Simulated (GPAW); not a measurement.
# Energy-loss spectra of TiTe2 at finite momentum

What would EELS show for TiTe2 at finite q?

Calculated with GPAW 26.7.0; DFT, PBE, plane-wave PAW (GPAW data sets), scalar-relativistic, RPA, finite momentum transfer.

This is a report of a sequence of runs, with most program output left out.

### 1. Set-up

It takes space group P-3m1 (No. 164, trigonal). The conventional cell has a = 3.777 Å, b = 3.777 Å, c = 6.498 Å, α = 90.00°, β = 90.00°, γ = 120.00°. Te has 3 Ti at 2.77 Å nearest. Nearest to Ti lie 6 Te at 2.77 Å. Farther neighbours and most contacts between anions are not listed.

### 2. Ground state

First the ground state: is it a metal or has it a gap?

This step: DFT, PBE, plane-wave PAW (GPAW data sets), scalar-relativistic, ground state (GPAW 26.7.0).

Input file gs.py:

```python
from ase import Atoms
from ase.dft.bandgap import bandgap
from gpaw import GPAW, PW, FermiDirac

atoms = Atoms(['Te', 'Te', 'Ti'],
              cell=[[3.777000000004, 0.000000000000, 0.000000000000],
                    [-1.888500000002, 3.270977950097, 0.000000000000],
                    [0.000000000000, 0.000000000000, 6.498000000000]],
              scaled_positions=[[0.333333333333, 0.666666666667, 0.737200000000],
                                [0.666666666667, 0.333333333333, 0.262800000000],
                                [0.000000000000, 0.000000000000, 0.000000000000]],
              pbc=[True, True, True])
atoms.calc = GPAW(mode=PW(450), xc='PBE', kpts={'size': (7, 7, 4), 'gamma': True},
                  occupations=FermiDirac(0.05), maxiter=150, txt='gs.txt')
print('energy (eV)', atoms.get_potential_energy())
print('Fermi level (eV)', atoms.calc.get_fermi_level())
print('valence electrons', atoms.calc.get_number_of_electrons())
print('gap (eV)', bandgap(atoms.calc, output=None)[0])
print('direct gap (eV)', bandgap(atoms.calc, direct=True, output=None)[0])
atoms.calc.write('gs.gpw')
```

On the command line:

```console
OMP_NUM_THREADS=1 python gs.py
```

Elapsed: 13 s, on 1 thread of Arm Neoverse V2, shared host; peak memory 0.16 GiB.

Read-outs, printed or worked out from the files:

- energy: -15.15 eV
- Fermi energy: 6.634 eV
- electrons: 24

There are states at the Fermi level within the smearing, so the occupations stay smeared.

### 3. Bands for the response

The response needs many more empty bands than the density does.

This step: DFT, PBE, plane-wave PAW (GPAW data sets), scalar-relativistic, bands at fixed density (GPAW 26.7.0).

Input file nscf.py:

```python
from ase.dft.bandgap import bandgap
from gpaw import GPAW, FermiDirac

calc = GPAW('gs.gpw').fixed_density(kpts={'size': (14, 14, 8), 'gamma': True}, nbands=57, convergence={'bands': 51},
                                    occupations=FermiDirac(0.05), txt='nscf.txt')
print('gap (eV)', bandgap(calc, output=None)[0])
print('direct gap (eV)', bandgap(calc, direct=True, output=None)[0])
print('top band over the Fermi level (eV)', min(calc.get_eigenvalues(kpt=k)[50] for k in range(len(calc.get_ibz_k_points()))) - calc.get_fermi_level())
calc.write('full.gpw', mode='all')
```

On the command line:

```console
OMP_NUM_THREADS=1 python nscf.py
```

Run time: 4.5 min. Hardware: 1 thread; peak memory 0.48 GiB.

### 4. Loss at finite momentum

The inverse dielectric function at finite momentum is what electrons and inelastic X-rays measure.

This step: DFT, PBE, plane-wave PAW (GPAW data sets), scalar-relativistic, RPA, finite momentum transfer (GPAW 26.7.0).

Input file eels.py:

```python
import numpy as np
from gpaw.response.df import DielectricFunction

df = DielectricFunction('full.gpw', frequencies={'type': 'nonlinear', 'domega0': 0.03, 'omega2': 8},
                        ecut=50,
                        eta=0.15,
                        nbands=51,
                        txt='df.txt')
for i, q_c in enumerate([[0.0714285714, 0.0714285714, 0.0000000000], [0.1428571429, 0.1428571429, 0.0000000000], [0.3571428571, 0.3571428571, 0.0000000000], [0.5000000000, 0.5000000000, 0.0000000000], [0.7142857143, 0.7142857143, 0.0000000000], [1.0000000000, 1.0000000000, 0.0000000000]]):
    df.get_eels_spectrum(xc='RPA', q_c=np.array(q_c), filename=f'eels_{i}.csv')
```

On the command line:

```console
OMP_NUM_THREADS=1 python eels.py
```

Run time: 5 min. Hardware: 1 thread; peak memory 0.37 GiB.

Read-outs, printed or worked out from the files:

```
centre of weight of the strongest loss peak in the window : 18.42 eV
```

The loss function −Im 1/ε(q,E) has structure finer than the step of the table below, so its rows give means over 2 eV, whole bins alone (the curve runs from 0 to 26.3 eV). Peaks (eV: height): q = 0.24 Å⁻¹ 18.3: 3.36; q = 0.48 Å⁻¹ 18.7: 2.88; q = 1.19 Å⁻¹ 24.2: 1.59; q = 2.38 Å⁻¹ 24.0: 0.421, 25.8: 0.439.

The momentum lies along (0.50, 0.87, 0.00); shown as far as the bands summed reach, 26 eV; sum at mesh points, not converged in k. Table of loss function −Im 1/ε(q,E) by energy loss; means over each step:

| energy loss (eV) | q = 0.24 Å⁻¹ | q = 0.48 Å⁻¹ | q = 1.19 Å⁻¹ | q = 1.66 Å⁻¹ | q = 2.38 Å⁻¹ |
| --- | --- | --- | --- | --- | --- |
| 2 | 0.0638 | 0.0500 | 0.0337 | 0.0266 | 0.0203 |
| 4 | 0.118 | 0.110 | 0.0755 | 0.0637 | 0.0509 |
| 6 | 0.223 | 0.206 | 0.101 | 0.0722 | 0.0534 |
| 8 | 0.197 | 0.223 | 0.201 | 0.134 | 0.0723 |
| 10 | 0.297 | 0.274 | 0.268 | 0.190 | 0.116 |
| 12 | 0.522 | 0.443 | 0.351 | 0.233 | 0.153 |
| 14 | 0.789 | 0.679 | 0.530 | 0.378 | 0.178 |
| 16 | 1.40 | 1.19 | 0.556 | 0.427 | 0.168 |
| 18 | 3.00 | 2.54 | 0.658 | 0.433 | 0.207 |
| 20 | 2.09 | 2.14 | 0.897 | 0.532 | 0.260 |
| 22 | 0.993 | 1.23 | 1.22 | 0.578 | 0.307 |
| 24 | 0.624 | 0.748 | 1.52 | 0.689 | 0.381 |

### 5. Loss with ALDA

ALDA on top of RPA lets exchange and correlation respond too.

This step: DFT, PBE, plane-wave PAW (GPAW data sets), scalar-relativistic, linear-response TDDFT with the ALDA kernel, finite momentum transfer (GPAW 26.7.0).

Input file eels.py:

```python
import numpy as np
from gpaw.response.df import DielectricFunction

df = DielectricFunction('full.gpw', frequencies={'type': 'nonlinear', 'domega0': 0.03, 'omega2': 8},
                        ecut=50,
                        eta=0.15,
                        nbands=51,
                        txt='df.txt')
for i, q_c in enumerate([[0.2857142857, 0.0000000000, 0.0000000000], [0.5000000000, 0.0000000000, 0.0000000000]]):
    df.get_eels_spectrum(xc='ALDA', q_c=np.array(q_c), filename=f'eels_{i}.csv')
```

On the command line:

```console
OMP_NUM_THREADS=1 python eels.py
```

Wall time 2 min (1 thread); peak memory 0.82 GiB.

This step gave:

```
centre of weight of the strongest loss peak in the window : 18.85 eV
```

The momentum lies along (0.87, 0.50, 0.00); shown as far as the bands summed reach, 26 eV; sum at mesh points, not converged in k. The loss function −Im 1/ε(q,E) by energy loss; read off at these points:

| energy loss (eV) | q = 0.55 Å⁻¹ | q = 0.96 Å⁻¹ |
| --- | --- | --- |
| 0.0 | 0 | 0 |
| 1.0 | 0.0156 | 0.00944 |
| 2.0 | 0.0494 | 0.0366 |
| 3.0 | 0.0754 | 0.0719 |
| 4.0 | 0.103 | 0.101 |
| 5.0 | 0.162 | 0.158 |
| 6.0 | 0.224 | 0.202 |
| 7.0 | 0.259 | 0.241 |
| 8.0 | 0.201 | 0.236 |
| 9.0 | 0.196 | 0.214 |
| 10.0 | 0.261 | 0.267 |
| 11.0 | 0.347 | 0.329 |
| 12.0 | 0.434 | 0.355 |
| 13.0 | 0.524 | 0.432 |
| 14.0 | 0.639 | 0.532 |
| 15.0 | 0.829 | 0.631 |
| 16.0 | 1.16 | 0.724 |
| 17.0 | 1.72 | 0.967 |
| 18.0 | 2.75 | 1.38 |
| 18.4 | 2.84 | 1.39 |
| 19.0 | 2.73 | 1.40 |
| 20.0 | 2.16 | 1.69 |
| 20.7 | 1.72 | 1.85 |
| 21.0 | 1.69 | 1.80 |
| 22.0 | 1.32 | 1.82 |
| 23.0 | 0.963 | 1.55 |
| 24.0 | 0.737 | 1.17 |
| 25.0 | 0.516 | 0.853 |
| 26.0 | 0.386 | 0.592 |

The loss function −Im 1/ε(q,E) (q = 0.55 Å⁻¹) has its highest peak at 18.4 eV.

### 6. Outcome

* centre of weight of the strongest loss peak in the window (loss at finite momentum, q = 0.24 per Å): 18.4 eV
* centre of weight of the strongest loss peak in the window (loss with ALDA, q = 0.55 per Å): 18.9 eV

At q = 0.24 Å⁻¹ the loss function has distinct maxima near 18.2 eV. Heights and fine structure depend on the k-mesh and the broadening typed. Spin-orbit coupling is left out although heavy atoms are present. The window ends at 26 eV, and stronger loss can lie above it. 

[Machine, clock and banner lines and Python warnings are left out of the logs.]

[Logs are printed without paths, hosts, clocks, repeated set-up lines and the standing remarks that a program may print on its own settings, such as how far it seeks lower states.]

[Hosts, paths, dates, database ids (printed as entryN), source tags and the programs' standing remarks are cut or masked in the printed files.]
